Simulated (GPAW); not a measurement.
# Cu3Au (Auricupride): optical spectrum from first principles

Aim: the dielectric function of Cu3Au (Auricupride), and the optical constants that follow from it.

Main program and level: GPAW 26.7.0; DFT, PBE, plane-wave PAW (GPAW data sets), scalar-relativistic, RPA, optical limit.

## (1) The structure

It takes space group Pm-3m (No. 221, cubic). The conventional cell has a = 3.740 Å, b = 3.740 Å, c = 3.740 Å, α = 90.00°, β = 90.00°, γ = 90.00°. Nearest to Au lie 12 Cu at 2.64 Å. Nearest to Cu lie 8 Cu at 2.64 Å and 4 Au at 2.64 Å. Farther neighbours are not listed.

Coordinates:

```xyz
4
Lattice="3.7400 0.0000 0.0000 0.0000 3.7400 0.0000 0.0000 0.0000 3.7400" Properties=species:S:1:pos:R:3 pbc="T T T"
Au    0.0000    0.0000    0.0000
Cu    1.8700    1.8700    0.0000
Cu    1.8700    0.0000    1.8700
Cu    0.0000    1.8700    1.8700
```

## (2) Bands for the response

The response needs many more empty bands than the density does.

This step: DFT, PBE, plane-wave PAW (GPAW data sets), scalar-relativistic, bands at fixed density (GPAW 26.7.0).

nscf.py reads:

```python
from ase.dft.bandgap import bandgap
from gpaw import GPAW, FermiDirac

calc = GPAW('gs.gpw').fixed_density(kpts={'size': (12, 12, 12), 'gamma': True}, nbands=54, convergence={'bands': 48},
                                    occupations=FermiDirac(0.05), txt='nscf.txt')
print('gap (eV)', bandgap(calc, output=None)[0])
print('direct gap (eV)', bandgap(calc, direct=True, output=None)[0])
print('top band over the Fermi level (eV)', min(calc.get_eigenvalues(kpt=k)[47] for k in range(len(calc.get_ibz_k_points()))) - calc.get_fermi_level())
calc.write('full.gpw', mode='all')
```

Started as:

```console
$ OMP_NUM_THREADS=1 python nscf.py
```

Numbers of over 12 decimals in the logs are rounded to 6 here.

The log of the run:

```text
Diagonalizing LCAO Hamiltonian
Converting LCAO to pw mode
convergence criteria:
- Maximum integral of absolute [eigenst]ate change: 4e-08 eV^2 / valence electron
maximum number of iterations: 150

SCF iterations
|iter     |      energy | eigst |  dens |
|iter:   1||             | +2.85 |       |
|iter:   2||             | +1.43 |       |
|iter:   3||             | +0.07 |       |
|iter:   4||             | -1.15 |       |
|iter:   5||             | -2.08 |       |
|iter:   6||             | -3.01 |       |
|iter:   7||             | -3.82 |       |
|iter:   8||             | -4.68 |       |
|iter:   9||             | -5.50 |       |
|iter:  10||             | -6.34 |       |
|iter:  11||             | -7.12 |       |
|iter:  12||             | -7.65c|       |
SCF steps: 12
  __  _  _
 | _ |_)|_||  |
 |__||  | ||/\| - 26.7.0

Versions:
  Python: 3.12.14
  ASE:    3.29.0
  Numpy:  2.5.5
  Scipy:  1.18.1
  Libxc:  7.0.0

Input parameters:
  mode=PW(ecut=500.0),
  convergence={'bands': 48},
  gpts=array([20, 20, 20]),
  kpts=MonkhorstPack(size=(12, 12, 12), gamma=True),
  maxiter=150,
  nbands=54,
  occupations=Occupations(name='fermi-dirac', width=0.05, fixmagmom=False),
  parallel={},
  xc=XC(name='PBE')

--- standard output ---
gap (eV) 0.0
direct gap (eV) 0.0
top band over the Fermi level (eV) 28.046687
```

The job ended after 97 s (1 thread of Arm Neoverse V2, shared host; peak memory 0.28 GiB).

## (3) Dielectric function, RPA

Local fields let the induced charge screen the field inside the cell, which as a rule lowers ε, most along directions where the density is uneven.

This step: DFT, PBE, plane-wave PAW (GPAW data sets), scalar-relativistic, RPA, optical limit (GPAW 26.7.0).

df.py reads:

```python
from gpaw.response.df import DielectricFunction

df = DielectricFunction('full.gpw', frequencies={'type': 'nonlinear', 'domega0': 0.03, 'omega2': 8},
                        ecut=50,
                        eta=0.15,
                        nbands=48,
                        rate=0.05,
                        txt='df.txt')
for direction in ['x']:
    df.get_dielectric_function(xc='RPA', direction=direction, filename=f'df_{direction}.csv')
```

Started as:

```console
$ OMP_NUM_THREADS=1 python df.py
```

The log of the run:

```text
Using integrator: PointIntegrator
NonLinearFrequencyDescriptor(from 0.000 to 44.193 eV, 449 points)
Nonperiodic BCs:  [False False False]
Using integrator: PointIntegrator
NonLinearFrequencyDescriptor(from 0.000 to 44.193 eV, 449 points)
Nonperiodic BCs:  [False False False]
Using integrator: PointIntegrator

Calculating chi0 body with:
    Ground state adapter containing:
    Number of spins: 1
    Number of kpoints: 1728
    Number of irreducible kpoints: 84
    Number of completely occupied states: 20
    Number of partially occupied states: 24

    Linear response parametrization:
    q_c: [0.0, 0.0, 0.0]
    Number of frequency points: 449
    Planewave cutoff: 50.0
    Number of bands: 48
    Number of planewaves: 33
    Broadening (eta): 0.15

Integrating chi0 body.

Symmetries of q_c:
    Direct symmetries (Uq -> q): 48
    Indirect symmetries (TUq -> q): 0
In total 48 allowed symmetries.

84 groups of equivalent kpoints. 95.138889% reduction.

Integral kind: spectral function

Calculating chi0 optical extensions with:
    Ground state adapter containing:
    Number of spins: 1
    Number of kpoints: 1728
    Number of irreducible kpoints: 84
    Number of completely occupied states: 20
    Number of partially occupied states: 24

    Linear response parametrization:
    Number of frequency points: 449
    Planewave cutoff: 50.0
    Number of bands: 48
    Number of planewaves: 33
    Broadening (eta): 0.15
Integrating chi0 head and wings.

Symmetries of q_c:
    Direct symmetries (Uq -> q): 48
    Indirect symmetries (TUq -> q): 0
In total 48 allowed symmetries.

84 groups of equivalent kpoints. 95.138889% reduction.

Integral kind: spectral function wings

Calculating drude chi0 with:
    Number of frequency points:449
    Plasma frequency decay rate: 0.05 eV

    Ground state adapter containing:
    Number of spins: 1
    Number of kpoints: 1728
    Number of irreducible kpoints: 84
    Number of completely occupied states: 20
    Number of partially occupied states: 24

Symmetries of q_c:
    Direct symmetries (Uq -> q): 48
    Indirect symmetries (TUq -> q): 0
In total 48 allowed symmetries.

84 groups of equivalent kpoints. 95.138889% reduction.

Integral kind: intraband
Plasma frequency:
[[6.07+0.j 0.  +0.j 0.  +0.j]
 [0.  -0.j 6.07+0.j 0.  +0.j]
 [0.  +0.j 0.  +0.j 6.07+0.j]]
```

The job ended after 18 s (1 thread; peak memory 0.27 GiB).

Sum at mesh points, not converged in k. The Im ε, E ∥ x by photon energy; read off at these points:

photon energy (eV), Im ε, E ∥ x and a bar:
```
      0.5        151 ##############################
      1.0         20 ####
      1.5         11 ##
      2.0          8 #
      2.5          8 #
      3.0          8 #
      3.5          8 #
      4.0          6 #
      4.5          6 #
      5.0          5 #
      5.5          4 #
      6.0          4 
      6.5          4 
      7.0          3 
      7.5          3 
      8.0          3 
      8.5          2 
      9.0          2 
      9.5          2 
     10.0          2 
     10.5          2 
     11.0          2 
     11.5          2 
     12.0          2 
     12.5          2 
     13.0          2 
     13.5          2
```

Values under 1 per cm are given as 1; sum at mesh points, not converged in k. Table of absorption coefficient, E ∥ x by photon energy:

| photon energy (eV) | absorption coefficient, E ∥ x (1/cm) |
| --- | --- |
| 0.492 | 8.2e5 |
| 1.010 | 8.2e5 |
| 1.486 | 7.5e5 |
| 1.985 | 7.0e5 |
| 2.508 | 7.1e5 |
| 3.018 | 7.0e5 |
| 3.510 | 8.8e5 |
| 3.980 | 8.8e5 |
| 4.516 | 9.0e5 |
| 4.981 | 9.1e5 |
| 5.515 | 9.8e5 |
| 6.021 | 9.5e5 |
| 6.494 | 9.9e5 |
| 6.985 | 1.1e6 |
| 7.496 | 1.1e6 |
| 8.026 | 1.1e6 |
| 8.516 | 1.0e6 |
| 9.023 | 1.1e6 |
| 9.483 | 1.0e6 |
| 10.026 | 1.0e6 |
| 10.519 | 1.1e6 |
| 11.029 | 9.9e5 |
| 11.479 | 1.1e6 |
| 12.023 | 1.1e6 |
| 12.504 | 1.1e6 |
| 13.000 | 1.2e6 |
| 13.512 | 1.2e6 |

Sum at mesh points, not converged in k. Table of reflectivity at normal incidence, E ∥ x by photon energy; read off at these points:

| photon energy (eV) | reflectivity at normal incidence, E ∥ x (%) |
| --- | --- |
| 0.5 | 93.7 |
| 1.0 | 93.0 |
| 1.5 | 84.9 |
| 2.0 | 71.6 |
| 2.5 | 58.7 |
| 3.0 | 46.4 |
| 3.5 | 50.3 |
| 4.0 | 45.9 |
| 4.5 | 41.2 |
| 5.0 | 39.7 |
| 5.5 | 40.1 |
| 6.0 | 33.7 |
| 6.5 | 33.0 |
| 7.0 | 33.6 |
| 7.5 | 32.9 |
| 8.0 | 32.8 |
| 8.5 | 28.2 |
| 9.0 | 26.1 |
| 9.5 | 23.6 |
| 10.0 | 20.4 |
| 10.5 | 23.5 |
| 11.0 | 18.0 |
| 11.5 | 17.8 |
| 12.0 | 17.9 |
| 12.5 | 17.2 |
| 13.0 | 18.1 |
| 13.5 | 18.3 |

Sum at mesh points, not converged in k. Loss function −Im 1/ε at q → 0, E ∥ x against energy loss; read off at these points:

energy loss (eV), loss function −Im 1/ε at q → 0, E ∥ x and a bar:
```
     0.50      0.002 
     1.00      0.004 
     1.50      0.017 #
     2.00      0.047 ##
     2.50      0.081 ####
     3.00      0.118 ######
     3.50      0.104 #####
     4.00      0.135 ######
     4.50      0.162 ########
     5.00      0.195 #########
     5.50      0.205 ##########
     6.00      0.252 ############
     6.50      0.267 #############
     7.00      0.270 #############
     7.50      0.298 ##############
     8.00      0.338 ################
     8.50      0.428 ####################
     9.00      0.428 ####################
     9.50      0.471 #######################
     9.82      0.520 #########################
    10.00      0.494 ########################
    10.50      0.540 ##########################
    10.88      0.612 #############################
    11.00      0.610 #############################
    11.50      0.538 ##########################
    12.00      0.595 ############################
    12.50      0.583 ############################
    13.00      0.598 #############################
    13.50      0.627 ##############################
```

Sum at mesh points, not converged in k. Table of Im ε, E ∥ x by photon energy; read off at these points:

| photon energy (eV) | without local fields | with local fields |
| --- | --- | --- |
| 0.5 | 151 | 151 |
| 1.0 | 20.1 | 20.1 |
| 1.5 | 10.5 | 10.5 |
| 2.0 | 7.96 | 7.95 |
| 2.5 | 7.93 | 7.93 |
| 3.0 | 7.55 | 7.57 |
| 3.5 | 7.94 | 8.02 |
| 4.0 | 6.28 | 6.35 |
| 4.5 | 5.60 | 5.61 |
| 5.0 | 4.57 | 4.52 |
| 5.5 | 4.24 | 4.17 |
| 6.0 | 3.80 | 3.72 |
| 6.5 | 3.57 | 3.51 |
| 7.0 | 3.48 | 3.42 |
| 7.5 | 3.12 | 3.07 |
| 8.0 | 2.63 | 2.61 |
| 8.5 | 2.22 | 2.18 |
| 9.0 | 2.32 | 2.25 |
| 9.5 | 2.14 | 2.09 |
| 10.0 | 2.09 | 2.02 |
| 10.5 | 1.85 | 1.80 |
| 11.0 | 1.67 | 1.64 |
| 11.5 | 1.91 | 1.85 |
| 12.0 | 1.74 | 1.68 |
| 12.5 | 1.78 | 1.71 |
| 13.0 | 1.74 | 1.67 |
| 13.5 | 1.66 | 1.60 |

At chosen wavelengths:

| wavelength (nm) | n | k | R (%) | 1/α |
| --- | --- | --- | --- | --- |
| 1550 | 1.98 | 10.258 | 93.0 | 12 nm |
| 1064 | 1.00 | 6.686 | 91.8 | 13 nm |
| 532 | 1.38 | 2.965 | 61.8 | 14 nm |
| 405 | 1.68 | 2.309 | 46.3 | 14 nm |
| 308 | 1.45 | 2.176 | 46.0 | 11 nm |
| 248 | 1.26 | 1.799 | 39.7 | 11 nm |
| 193 | 1.18 | 1.526 | 33.4 | 10 nm |

In reflection the computed colour is faintly yellow: x = 0.336, y = 0.349, luminous reflectivity 64 %.

## (4) What came out

**Reading.** At this level (PBE, RPA) Cu3Au is a metal. The mesh is too coarse to trust the carriers' weight, the reflectivity or the colour to better than tens of per cent. In reflection the computed colour is faintly yellow: x = 0.336, y = 0.349, luminous reflectivity 64 %. The carriers' damping of 0.05 eV is typed, not computed; it shapes the response at the lowest energies. Spin-orbit coupling is left out although heavy atoms are present. In this version of GPAW the matrix elements of the optical limit are incomplete, which can lower ε − 1 by up to a tenth where first-row anions or d states rule, and shift it by more in d metals. GPAW's carrier term has the form −ωp²/(ω + i·rate)², which damps like twice the rate and fails at low energy, so the curves leave the lowest energies out. The sum runs over mesh points 0.14 Å⁻¹ apart with no interpolation, so peaks are partly noise of the mesh, and the Drude plasma energy, a sum over the Fermi surface, isn't converged.

[Machine, clock and banner lines and Python warnings are left out of the logs.]

[Logs are printed without paths, hosts, clocks, repeated set-up lines and the standing remarks that a program may print on its own settings, such as how far it seeks lower states.]

[Hosts, paths, dates, database ids (printed as entryN), source tags and the programs' standing remarks are cut or masked in the printed files.]
